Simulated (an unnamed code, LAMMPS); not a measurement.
**Charge trapping in glassy 63SiO2-37Na2O (mol %) (114 atoms)**

Aim: add and remove one electron in glassy 63SiO2-37Na2O (mol %) (114 atoms), with atoms held and relaxed, and read trapping energy and localisation.

Calculated with the unnamed code; Kohn-Sham DFT, PBE, PAW (set soft_2), plane waves.

### Step 1. Starting point

The cell holds 114 atoms: 24 Si, 28 Na and 62 O. Its edges and angles: a = 11.406 Å, b = 11.406 Å, c = 11.406 Å, α = 90.0°, β = 90.0°, γ = 90.0°. 114 atoms (24 Si, 28 Na, 62 O) placed at random at 2.47 g/cm³, melted at 4000 K for 10 ps at fixed volume with the Morse and Coulomb pair potential with partial charges (Pedone, Malavasi, Menziani, Cormack and Segre, J. Phys. Chem. B 110, 11780 (2006)). Quenched from 4000 K to 300 K at 10 K/ps and fixed volume, held 10 ps at zero pressure.

Limits known from the start: The quench rate of 10 K/ps is many orders above laboratory rates, so the cell is likely richer in defects and strain than a real sample. The network of bonds at the start is that of the classical potential that made the cell, and needn't be the one that DFT or experiment would give. The Brillouin zone is sampled at Γ only, in a cell whose shortest periodic width is 11 Å.

### Step 2. Single point at the start

The forces at the start show how far the geometry lies from a minimum of this functional.

The input, input.yaml:

```yaml
crystal:
  lattice:
    - [11.40595, 0.0, 0.0]
    - [0.0, 11.40595, 0.0]
    - [0.0, 0.0, 11.40595]
  atoms:
    - { symbol: Si, position: [0.64728, 0.89364, 0.03741] }
    - { symbol: Si, position: [0.52516, 0.27513, 0.65723] }
    - { symbol: Si, position: [0.19533, 0.64446, 0.46693] }
    - { symbol: Si, position: [0.7881, 0.19415, 0.69541] }
    - { symbol: Si, position: [0.68665, 0.99899, 0.29595] }
    - { symbol: Si, position: [0.56822, 0.55808, 0.22347] }
    - { symbol: Si, position: [0.36755, 0.80258, 0.59622] }
    - { symbol: Si, position: [0.99251, 0.8699, 0.76183] }
    - { symbol: Si, position: [0.20494, 0.38115, 0.50198] }
    - { symbol: Si, position: [0.22428, 0.74976, 0.83286] }
    - { symbol: Si, position: [0.36909, 0.1449, 0.96669] }
    - { symbol: Si, position: [0.93539, 0.67776, 0.58046] }
    - { symbol: Si, position: [0.51218, 0.34682, 0.90285] }
    - { symbol: Si, position: [0.37226, 0.87298, 0.01641] }
    - { symbol: Si, position: [0.09934, 0.09242, 0.63208] }
    - { symbol: Si, position: [0.35744, 0.07918, 0.56192] }
    - { symbol: Si, position: [0.59421, 0.71202, 0.70386] }
    - { symbol: Si, position: [0.82343, 0.03096, 0.90636] }
    - { symbol: Si, position: [0.16565, 0.88078, 0.19273] }
    - { symbol: Si, position: [0.02023, 0.0881, 0.08824] }
    - { symbol: Si, position: [0.73212, 0.46837, 0.02308] }
    - { symbol: Si, position: [0.10107, 0.61089, 0.21077] }
    - { symbol: Si, position: [0.92799, 0.39726, 0.57292] }
    - { symbol: Si, position: [0.13895, 0.22414, 0.86707] }
    - { symbol: Na, position: [0.60166, 0.00758, 0.58221] }
    - { symbol: Na, position: [0.97668, 0.38157, 0.03663] }
    - { symbol: Na, position: [0.98741, 0.92122, 0.4093] }
    - { symbol: Na, position: [0.78438, 0.73439, 0.85557] }
    - { symbol: Na, position: [0.67582, 0.31849, 0.38342] }
    - { symbol: Na, position: [0.40631, 0.03167, 0.25115] }
    - { symbol: Na, position: [0.25885, 0.43124, 0.7405] }
    - { symbol: Na, position: [0.24789, 0.5052, 0.97855] }
    - { symbol: Na, position: [0.99085, 0.54316, 0.81869] }
    - { symbol: Na, position: [0.20331, 0.27738, 0.17341] }
    - { symbol: Na, position: [0.81605, 0.51495, 0.30353] }
    - { symbol: Na, position: [0.44551, 0.54282, 0.56245] }
    - { symbol: Na, position: [0.80558, 0.73474, 0.2394] }
    - { symbol: Na, position: [0.66618, 0.75851, 0.44964] }
    - { symbol: Na, position: [0.80825, 0.18071, 0.17383] }
    - { symbol: Na, position: [0.00765, 0.3451, 0.30694] }
    - { symbol: Na, position: [0.92365, 0.67642, 0.03274] }
    - { symbol: Na, position: [0.80485, 0.90715, 0.5722] }
    - { symbol: Na, position: [0.34594, 0.43268, 0.18691] }
    - { symbol: Na, position: [0.43669, 0.80856, 0.3149] }
    - { symbol: Na, position: [0.45822, 0.62717, 0.98589] }
    - { symbol: Na, position: [0.68153, 0.51476, 0.48727] }
    - { symbol: Na, position: [0.53312, 0.02138, 0.80403] }
    - { symbol: Na, position: [0.88222, 0.17068, 0.40493] }
    - { symbol: Na, position: [0.44104, 0.29281, 0.37542] }
    - { symbol: Na, position: [0.71275, 0.47375, 0.75586] }
    - { symbol: Na, position: [0.16416, 0.1188, 0.35128] }
    - { symbol: Na, position: [0.57242, 0.26615, 0.13802] }
    - { symbol: O, position: [0.36332, 0.11824, 0.43228] }
    - { symbol: O, position: [0.33308, 0.16998, 0.09637] }
    - { symbol: O, position: [0.41961, 0.41151, 0.98136] }
    - { symbol: O, position: [0.40045, 0.93549, 0.57658] }
    - { symbol: O, position: [0.65711, 0.23642, 0.69838] }
    - { symbol: O, position: [0.30511, 0.78318, 0.94198] }
    - { symbol: O, position: [0.49773, 0.20622, 0.9399] }
    - { symbol: O, position: [0.30286, 0.89384, 0.13622] }
    - { symbol: O, position: [0.08259, 0.16018, 0.98] }
    - { symbol: O, position: [0.51487, 0.85121, 0.01626] }
    - { symbol: O, position: [0.74195, 0.79346, 0.04037] }
    - { symbol: O, position: [0.55215, 0.41881, 0.26042] }
    - { symbol: O, position: [0.18055, 0.62672, 0.33234] }
    - { symbol: O, position: [0.86977, 0.74602, 0.49349] }
    - { symbol: O, position: [0.47971, 0.34606, 0.77027] }
    - { symbol: O, position: [0.64093, 0.61535, 0.32248] }
    - { symbol: O, position: [0.53996, 0.64714, 0.80655] }
    - { symbol: O, position: [0.24103, 0.51995, 0.52101] }
    - { symbol: O, position: [0.46098, 0.13857, 0.64253] }
    - { symbol: O, position: [0.45078, 0.6243, 0.20225] }
    - { symbol: O, position: [0.54174, 0.3508, 0.54929] }
    - { symbol: O, position: [0.89244, 0.92628, 0.84416] }
    - { symbol: O, position: [0.29762, 0.78587, 0.71746] }
    - { symbol: O, position: [0.28414, 0.30869, 0.58725] }
    - { symbol: O, position: [0.82278, 0.9563, 0.31157] }
    - { symbol: O, position: [0.64582, 0.54537, 0.1006] }
    [... 30 atom lines left out ...]
    - { symbol: O, position: [0.12133, 0.74838, 0.16086] }
    - { symbol: O, position: [0.18583, 0.61874, 0.8307] }
    - { symbol: O, position: [0.28764, 0.74187, 0.50003] }
    - { symbol: O, position: [0.83069, 0.53263, 0.94824] }
    - { symbol: O, position: [0.27399, 0.1899, 0.87453] }
    - { symbol: O, position: [0.85084, 0.38459, 0.45407] }
kpoints:
  mp_grid: { grid: [1, 1, 1] }
hamiltonian:
  xc: pbe
scf:
  occupations: { method: fixed }
output:
  forces: true
```

Started as:

```console
$ dft run input.yaml --threads 4 --pin off --max-ram 8192MiB --backend cpu --events-out ev --progress --plain --runs-dir out
```

Numbers of over 12 decimals in the logs are rounded to 6 here.

What it wrote:

```text
Engine: dft, x86_64-unknown-linux-gnu
Pseudopotentials: kind: paw
Pseudopotential: Si, paw, valence charge 4, recommended cutoff 420 eV (normal), Si.paw
Pseudopotential: Na, paw, valence charge 9, recommended cutoff 420 eV (normal), Na.paw
Pseudopotential: O, paw, valence charge 6, recommended cutoff 420 eV (normal), O.paw
[... 5 lines on functional and potentials left out ...]
Crystal: 114 atoms, lattice volume = 1483.865 Å³
Basis set: ecut = 420 eV, 28991 PW (Γ), exchange–correlation on 160×160×160 points (8 copies of the dense FFT grid, shifted against one another)
Bands: 474, of which v1, the nominal top of the filled ones, is band 360 counted from 1 (359 counted from 0)
Symmetry: 1 space group operations
Space group: P1 (ITA 1), of the structure as read, at distance tolerance 1.1e-4 Å
k-points: 1
[... 7 lines on functional and potentials left out ...]
Initial density: superposition of atomic densities (neutral atoms: chi_scale 0, normalization atom), corrected by the library's trained network
Initial wavefunctions: pseudopotential atomic-orbital guess
Functional: x = pbe(κ = 0.804, μ = 0.219515), c = pbe(β = 0.066725)
SCF iter   1: F=—  HF=-92165.645771 eV  |F-HF|=—  |Δ(HF+E_count)|=         —  Δρ=2.10e-3  dr2=8.25e-2  ethr=1.77e-3  ⟨swp⟩=4.0  Hψ=1489  notcnv=0  defer=110
preconditioner: auto → Resta (q_TF=auto, 2.419 Å⁻¹)  ε∞=2.6  [insulator: Δε(μ)=2.631 eV  Ē_g=19.529 eV  n_scr=364 (ndim 8)  ℏωp=24.8 eV  f_vac=0.127  ε∞_Penn≈2.6]
SCF iter   2: F=—  HF=-92165.627377 eV  |F-HF|=—  |Δ(HF+E_count)|=   1.84e-2  Δρ=1.19e-3  dr2=1.86e-2  ethr=1.15e-5  ⟨swp⟩=3.0  Hψ=803  notcnv=0  defer=112
SCF iter   3: F=—  HF=-92165.628966 eV  |F-HF|=—  |Δ(HF+E_count)|=   1.59e-3  Δρ=4.91e-4  dr2=5.26e-3  ethr=2.58e-6  ⟨swp⟩=2.0  Hψ=571  notcnv=0  defer=110
automatic band count: iteration 3 solves 472 bands in place of 474: the levels show a gap, and the empty bands left out lie too high to hold charge; the band table lists the bands solved (type scf.n_extra_bands for more)
SCF iter   4: F=—  HF=-92165.629860 eV  |F-HF|=—  |Δ(HF+E_count)|=   8.94e-4  Δρ=1.66e-4  dr2=4.00e-4  ethr=7.31e-7  ⟨swp⟩=2.0  Hψ=569  notcnv=0  defer=110
SCF iter   5: F=—  HF=-92165.629910 eV  |F-HF|=—  |Δ(HF+E_count)|=   4.98e-5  Δρ=9.98e-5  dr2=1.23e-4  ethr=5.56e-8  ⟨swp⟩=2.0  Hψ=699  notcnv=0  defer=107
SCF iter   6: F=—  HF=-92165.629902 eV  |F-HF|=—  |Δ(HF+E_count)|=   7.52e-6  Δρ=2.57e-5  dr2=8.29e-6  ethr=1.71e-8  ⟨swp⟩=2.0  Hψ=613  notcnv=0  defer=104
SCF iter   7: F=—  HF=-92165.630305 eV  |F-HF|=—  |Δ(HF+E_count)|=   4.03e-4  Δρ=1.23e-5  dr2=1.90e-6  ethr=1.15e-9  ⟨swp⟩=2.0  Hψ=832  notcnv=0  defer=104
SCF iter   8: F=—  HF=-92165.630306 eV  |F-HF|=—  |Δ(HF+E_count)|=   9.37e-7  Δρ=5.25e-6  dr2=3.13e-7  ethr=2.64e-10  ⟨swp⟩=2.0  Hψ=576  notcnv=0  defer=104
SCF iter   9: F=-92165.630306 eV  HF=-92165.630306 eV  |F-HF|=1.49e-8  |Δ(HF+E_count)|=   2.33e-7  Δρ=1.80e-6  dr2=4.30e-8  ethr=1.39e-11  ⟨swp⟩=4.0  Hψ=1383  notcnv=0
SCF 1 converged in 9 iterations: F = -92165.630306 eV  dr2 = 4.30e-8
  greatest PAW one-centre occupation: 0.999 electrons in one spin orbital (limit 2), on the Na atom at site 31 (counted from 0), in its partial waves of l = 0
SCF converged after 9 iterations
Free energy (F): -92165.630306 eV
Harris-Foulkes:  -92165.630306 eV  (|F-HF|=1.49e-8)
Internal energy: -92165.630306 eV  (E = F + TS)
E sigma→0 (E₀):  -92165.630306 eV
Fermi energy:    4.628784 eV
--- Per-component energies (eV) ---
  E_band       = -7250.459700
  E_kinetic    = 15589.964709
  E_local      = -63711.309120  (includes V_loc(G=0)·N_el)
  E_nonlocal   = 6807.040974
  E_hartree    = 22999.451418
  E_xc         = -7083.209424
  E_vxc        = -8483.602440  (∫ρ·V_xc dr)
  E_paw        = -29533.300641  (= ΣΔE_a)
  E_vpaw       = -3451.612320  (= ΣTr[D̂ρ^β])
  E_aug_tail   = 0.157173  (compensation charges beyond the density's cutoff)
  E_ewald      = -37234.425395
  E_smearing   = -0.000000  (= −TS)
  E_closure    = 0.000000  (closes the sum)
  Σ components = -92165.630306   (vs F -92165.630306, Δ=0.00e0)
--- Forces (eV/Å), atoms counted from 1 ---
  atom   1  Si     1.90103658    -0.74345694     2.46958090
  atom   2  Si    -0.53225901    -3.04500752     0.91389264
  atom   3  Si    -1.53375069    -1.43845632     0.88950687
  atom   4  Si     1.51130632     0.75104144     1.20850767
  atom   5  Si     1.67608089    -2.53018399     0.46827639
  atom   6  Si    -0.61900311    -2.71312561    -1.25239369
  atom   7  Si    -1.13114692     0.76666225     2.34443042
  atom   8  Si     2.27522730     1.15823438    -0.72193411
  atom   9  Si    -0.88367608    -0.87674609     1.08063782
  atom  10  Si    -1.42734783     0.02398676    -2.32037840
  atom  11  Si    -0.44982747     1.06242472     0.80609204
  atom  12  Si     4.93504524    -3.38990128     3.02816614
  atom  13  Si    -1.73090853    -0.34194468     2.94990256
  atom  14  Si     2.37436322     4.54054230    -0.68665553
[...]
atom 113  O      1.36288689     0.12413868    -1.36630074
  atom 114  O     -0.43275918    -0.15070681    -1.49708126
  max |Σ_I F_I| component: 1.15e-4 eV/Å
```

The job ended after 19 s (4 threads of AMD EPYC 7R43, shared host; peak memory 2 GiB; 68 s of CPU time).

The column dr2 measures how far the density is from self-consistency, as an energy; F and HF (Harris–Foulkes) agree once it is small.

The r.m.s. force at the start is 1.4 eV/Å.

### Step 3. Relaxation

The atoms are relaxed in the fixed cell, aiming at the force tolerance of the input.

The input, input.yaml:

```yaml
crystal:
  lattice:
    - [11.40595, 0.0, 0.0]
    - [0.0, 11.40595, 0.0]
    - [0.0, 0.0, 11.40595]
  atoms:
    [... the 114 atom lines of step 2 ...]
kpoints:
  mp_grid: { grid: [1, 1, 1] }
hamiltonian:
  xc: pbe
scf:
  occupations: { method: fixed }
output:
  forces: true
relax:
  f_tol: 0.05
  max_steps: 120
```

What it wrote:

```text
[...]
Crystal: 114 atoms, lattice volume = 1483.865 Å³
Basis set: ecut = 420 eV, 28991 PW (Γ), exchange–correlation on 160×160×160 points (8 copies of the dense FFT grid, shifted against one another)
Bands: 474, of which v1, the nominal top of the filled ones, is band 360 counted from 1 (359 counted from 0)
Symmetry: 1 space group operations
[...]
k-points: 1
[...]
SCF iter   1: F=—  HF=-92165.645772 eV  |F-HF|=—  |Δ(HF+E_count)|=         —  Δρ=2.10e-3  dr2=8.25e-2  ethr=1.77e-3  ⟨swp⟩=4.0  Hψ=1489  notcnv=0  defer=110
[...]
SCF iter   6: F=-92165.630303 eV  HF=-92165.630301 eV  |F-HF|=1.77e-6  |Δ(HF+E_count)|=   2.45e-6  Δρ=2.57e-5  dr2=8.33e-6  ethr=8.68e-9  ⟨swp⟩=2.0  Hψ=1421  notcnv=0
SCF 1 converged in 6 iterations: F = -92165.630303 eV  dr2 = 8.33e-6
[...]
relax step   1: F+E_penalty+E_count = -92165.63030279 eV  Δ(F+E_penalty+E_count) = +0.000e0 eV  max|allowed force component| = 4.947e0 eV/Å  Δτ_max = 0.0000 Å  (6 SCF iters, dr2 threshold 6.25e-5 eV, accepted)
[... from here on, the SCF cycles and remarks between the steps are left out ...]
relax step   2: F+E_penalty+E_count = -92171.87393437 eV  Δ(F+E_penalty+E_count) = -6.244e0 eV  max|allowed force component| = 2.912e0 eV/Å  Δτ_max = 0.1959 Å  (6 SCF iters, dr2 threshold 1.00e-4 eV, accepted)
relax step   3: F+E_penalty+E_count = -92175.32662803 eV  Δ(F+E_penalty+E_count) = -3.453e0 eV  max|allowed force component| = 8.173e-1 eV/Å  Δτ_max = 0.1978 Å  (7 SCF iters, dr2 threshold 1.00e-4 eV, accepted)
relax step   4: F+E_penalty+E_count = -92176.12162263 eV  Δ(F+E_penalty+E_count) = -7.950e-1 eV  max|allowed force component| = 4.892e-1 eV/Å  Δτ_max = 0.1945 Å  (7 SCF iters, dr2 threshold 5.26e-5 eV, accepted)
relax step   5: F+E_penalty+E_count = -92176.47361052 eV  Δ(F+E_penalty+E_count) = -3.520e-1 eV  max|allowed force component| = 4.517e-1 eV/Å  Δτ_max = 0.1964 Å  (7 SCF iters, dr2 threshold 1.89e-5 eV, accepted)
relax step   6: F+E_penalty+E_count = -92176.72169693 eV  Δ(F+E_penalty+E_count) = -2.481e-1 eV  max|allowed force component| = 4.418e-1 eV/Å  Δτ_max = 0.1998 Å  (6 SCF iters, dr2 threshold 7.31e-5 eV, accepted)
relax step   7: F+E_penalty+E_count = -92176.95472876 eV  Δ(F+E_penalty+E_count) = -2.330e-1 eV  max|allowed force component| = 3.361e-1 eV/Å  Δτ_max = 0.2000 Å  (6 SCF iters, dr2 threshold 1.00e-4 eV, accepted)
relax step   8: F+E_penalty+E_count = -92177.12354976 eV  Δ(F+E_penalty+E_count) = -1.688e-1 eV  max|allowed force component| = 1.415e-1 eV/Å  Δτ_max = 0.1958 Å  (6 SCF iters, dr2 threshold 6.54e-5 eV, accepted)
relax step   9: F+E_penalty+E_count = -92177.21597561 eV  Δ(F+E_penalty+E_count) = -9.243e-2 eV  max|allowed force component| = 1.656e-1 eV/Å  Δτ_max = 0.1904 Å  (7 SCF iters, dr2 threshold 3.55e-6 eV, accepted)
relax step  10: F+E_penalty+E_count = -92177.30921334 eV  Δ(F+E_penalty+E_count) = -9.324e-2 eV  max|allowed force component| = 1.710e-1 eV/Å  Δτ_max = 0.1952 Å  (7 SCF iters, dr2 threshold 4.86e-6 eV, accepted)
relax step  11: F+E_penalty+E_count = -92177.39315897 eV  Δ(F+E_penalty+E_count) = -8.395e-2 eV  max|allowed force component| = 1.709e-1 eV/Å  Δτ_max = 0.1956 Å  (6 SCF iters, dr2 threshold 2.92e-5 eV, accepted)
relax step  12: F+E_penalty+E_count = -92177.46891652 eV  Δ(F+E_penalty+E_count) = -7.576e-2 eV  max|allowed force component| = 1.661e-1 eV/Å  Δτ_max = 0.1928 Å  (6 SCF iters, dr2 threshold 2.92e-5 eV, accepted)
relax step  13: F+E_penalty+E_count = -92177.56364933 eV  Δ(F+E_penalty+E_count) = -9.473e-2 eV  max|allowed force component| = 1.187e-1 eV/Å  Δτ_max = 0.2000 Å  (6 SCF iters, dr2 threshold 2.60e-5 eV, accepted)
relax step  14: F+E_penalty+E_count = -92177.63255658 eV  Δ(F+E_penalty+E_count) = -6.891e-2 eV  max|allowed force component| = 8.466e-2 eV/Å  Δτ_max = 0.1951 Å  (7 SCF iters, dr2 threshold 7.20e-6 eV, accepted)
relax step  15: F+E_penalty+E_count = -92177.65095947 eV  Δ(F+E_penalty+E_count) = -1.840e-2 eV  max|allowed force component| = 2.667e-1 eV/Å  Δτ_max = 0.1950 Å  (8 SCF iters, dr2 threshold 3.65e-6 eV, accepted)
relax step  16: F+E_penalty+E_count = -92177.72540304 eV  Δ(F+E_penalty+E_count) = -7.444e-2 eV  max|allowed force component| = 1.117e-1 eV/Å  Δτ_max = 0.2000 Å  (6 SCF iters, dr2 threshold 3.62e-5 eV, accepted)
relax step  17: F+E_penalty+E_count = -92177.76845966 eV  Δ(F+E_penalty+E_count) = -4.306e-2 eV  max|allowed force component| = 9.884e-2 eV/Å  Δτ_max = 0.1960 Å  (9 SCF iters, accepted)
relax step  18: F+E_penalty+E_count = -92177.82354744 eV  Δ(F+E_penalty+E_count) = -5.509e-2 eV  max|allowed force component| = 1.222e-1 eV/Å  Δτ_max = 0.2000 Å  (9 SCF iters, accepted)
relax step  19: F+E_penalty+E_count = -92177.85595307 eV  Δ(F+E_penalty+E_count) = -3.241e-2 eV  max|allowed force component| = 5.277e-1 eV/Å  Δτ_max = 0.1904 Å  (7 SCF iters, dr2 threshold 1.17e-5 eV, accepted)
relax step  20: F+E_penalty+E_count = -92177.91183314 eV  Δ(F+E_penalty+E_count) = -5.588e-2 eV  max|allowed force component| = 1.679e-1 eV/Å  Δτ_max = 0.2000 Å  (6 SCF iters, dr2 threshold 1.00e-4 eV, accepted)
relax step  21: F+E_penalty+E_count = -92177.93003229 eV  Δ(F+E_penalty+E_count) = -1.820e-2 eV  max|allowed force component| = 7.509e-2 eV/Å  Δτ_max = 0.1202 Å  (7 SCF iters, dr2 threshold 2.86e-6 eV, accepted)
relax step  22: F+E_penalty+E_count = -92177.93492109 eV  Δ(F+E_penalty+E_count) = -4.889e-3 eV  max|allowed force component| = 3.659e-2 eV/Å  Δτ_max = 0.0934 Å  (9 SCF iters, accepted)
SCF converged after 9 iterations
Free energy (F): -92177.934921 eV
[...]
Internal energy: -92177.934921 eV  (E = F + TS)
E sigma→0 (E₀):  -92177.934921 eV
Fermi energy:    4.287049 eV
[...]
Σ components = -92177.934921   (vs F -92177.934921, Δ=0.00e0)
--- Forces (eV/Å), atoms counted from 1 ---
  atom   1  Si    -0.01660411     0.00494219    -0.00722314
  atom   2  Si     0.00953711     0.02147015    -0.00735969
  atom   3  Si     0.01765142    -0.01167125    -0.01375207
  atom   4  Si    -0.00898773     0.00745574    -0.00064388
[...]
atom 114  O      0.00735301     0.00080324     0.00711084
  max |Σ_I F_I| component: 1.03e-4 eV/Å
--- Relaxed structure (22 steps of the walk, 22 accepted, 0 SCFs on fresh bases) ---
  F+E_penalty+E_count = -92177.93492109 eV   max|allowed force component| = 3.659e-2 eV/Å
  atoms:
    - { symbol: Si, position: [0.654648, 0.912626, 0.038872] }
    - { symbol: Si, position: [0.539483, 0.272574, 0.656676] }
    - { symbol: Si, position: [0.193879, 0.657126, 0.458031] }
    - { symbol: Si, position: [0.795011, 0.190265, 0.688414] }
[...]
- { symbol: O, position: [0.868734, 0.390340, 0.442868] }
```

Run time: 7 min. Hardware: 4 threads; peak memory 2 GiB.

The relaxation converged after 22 steps, 12.3 eV below its start, with a largest force component of 0.037 eV/Å.

[end of part 1 of 4]

[Logs are printed without paths, hosts, clocks, repeated set-up lines and the standing remarks that a program may print on its own settings, such as how far it seeks lower states.]

[Hosts, paths, dates, database ids (printed as entryN), source tags and the programs' standing remarks are cut or masked in the printed files.]
